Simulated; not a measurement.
## Finding the fault: I-43d (COD entry) Si3N4, size series (28 atoms)

Program: an electronic-structure code. The cell: 12 Si and 16 N.

File input.yaml:

```yaml
crystal:
  lattice:
    - [6.4747, 0.0, 0.0]
    - [0.0, 6.4747, 0.0]
    - [0.0, 0.0, 6.4747]
  atoms:
    - { symbol: Si, position: [0.37273, 0.50933, 0.75358] }
    - { symbol: Si, position: [0.1238, 0.50032, 0.24703] }
    - { symbol: Si, position: [0.62771, 0.99491, 0.75119] }
    - { symbol: Si, position: [0.87603, 0.99542, 0.25413] }
    - { symbol: Si, position: [0.7619, 0.3747, 0.50001] }
    - { symbol: Si, position: [0.24694, 0.12756, 0.50192] }
    - { symbol: Si, position: [0.74324, 0.623, 0.00696] }
    - { symbol: Si, position: [0.24791, 0.87406, 0.00555] }
    - { symbol: Si, position: [0.49175, 0.74254, 0.37472] }
    - { symbol: Si, position: [0.50434, 0.25444, 0.12701] }
    - { symbol: Si, position: [0.99885, 0.75498, 0.6159] }
    - { symbol: Si, position: [0.99797, 0.2489, 0.87519] }
    - { symbol: "N", position: [0.28074, 0.28253, 0.28629] }
    - { symbol: "N", position: [0.21447, 0.71947, 0.78339] }
    - { symbol: "N", position: [0.71351, 0.78201, 0.22002] }
    - { symbol: "N", position: [0.77921, 0.21709, 0.72114] }
    - { symbol: "N", position: [0.53374, 0.53078, 0.53531] }
    - { symbol: "N", position: [0.96698, 0.46925, 0.02572] }
    - { symbol: "N", position: [0.02797, 0.96656, 0.47199] }
    - { symbol: "N", position: [0.47591, 0.02707, 0.96916] }
    - { symbol: "N", position: [0.77778, 0.78554, 0.78509] }
    - { symbol: "N", position: [0.72011, 0.22485, 0.28558] }
    - { symbol: "N", position: [0.22405, 0.27879, 0.71428] }
    - { symbol: "N", position: [0.28279, 0.72707, 0.21377] }
    - { symbol: "N", position: [0.03115, 0.02901, 0.03349] }
    - { symbol: "N", position: [0.46502, 0.96814, 0.52781] }
    - { symbol: "N", position: [0.52944, 0.46933, 0.96296] }
    - { symbol: "N", position: [0.97769, 0.53711, 0.46844] }
kpoints:
  mp_grid: { grid: [2, 2, 2] }
hamiltonian:
  xc: pbe
scf:
  occupations: { method: fixed }
  eigensolver: { kind: { support_functions: { accuracy: medium, radius: 2.88 } } }
  max_iter: 150
output:
  forces: true
  eigenvalues: true
```

Launch:

```
$ dft run input.yaml --threads 4 --pin off --max-ram 8192MiB --backend cpu --events-out ev --progress --plain --runs-dir out
```

The log of the run:

```text
Warning: scf.eigensolver.kind.support_functions: disabling space-group detection — the functions' gradient is summed over unrotated k-points, so no spatial operation reduces the k-mesh or symmetrises the density; time reversal is kept, so that k and −k are solved as one point where they differ and the mesh holds both, and exact exchange and, on two spinor components, a DFT+U term hold to it where the run has them: [...]
settings of this run that can trade accuracy for cost: scf.eigensolver.kind.support_functions [...]
Engine: dft, aarch64-unknown-linux-gnu
Pseudopotentials: kind: paw
Pseudopotential: Si, paw, valence charge 4, recommended cutoff 420 eV (normal), Si.paw
Pseudopotential: N, paw, valence charge 5, recommended cutoff 420 eV (normal), N.paw
[... 5 lines on functional and potentials left out ...]
Error: SCF: the radius of support functions is under 3.22 Å, the least for these sites at the functions' level (scf.eigensolver.kind.support_functions.accuracy). Use scf.eigensolver.kind: auto, or type scf.eigensolver.kind.support_functions.radius at least as long, [...]
```

Elapsed: 1.4 s, on 4 threads of Arm Neoverse V2, shared host; peak memory 0.16 GiB.

What is at fault here, and what would mend it?

A radius under the least that the level allows: support_functions.radius = 2.88.

The fix is to use a longer radius.

The run ended with an error.

[Logs are printed without paths, hosts, clocks, repeated set-up lines and the standing remarks that a program may print on its own settings, such as how far it seeks lower states.]

[Hosts, paths, dates, database ids (printed as entryN), source tags and the programs' standing remarks are cut or masked in the printed files.]
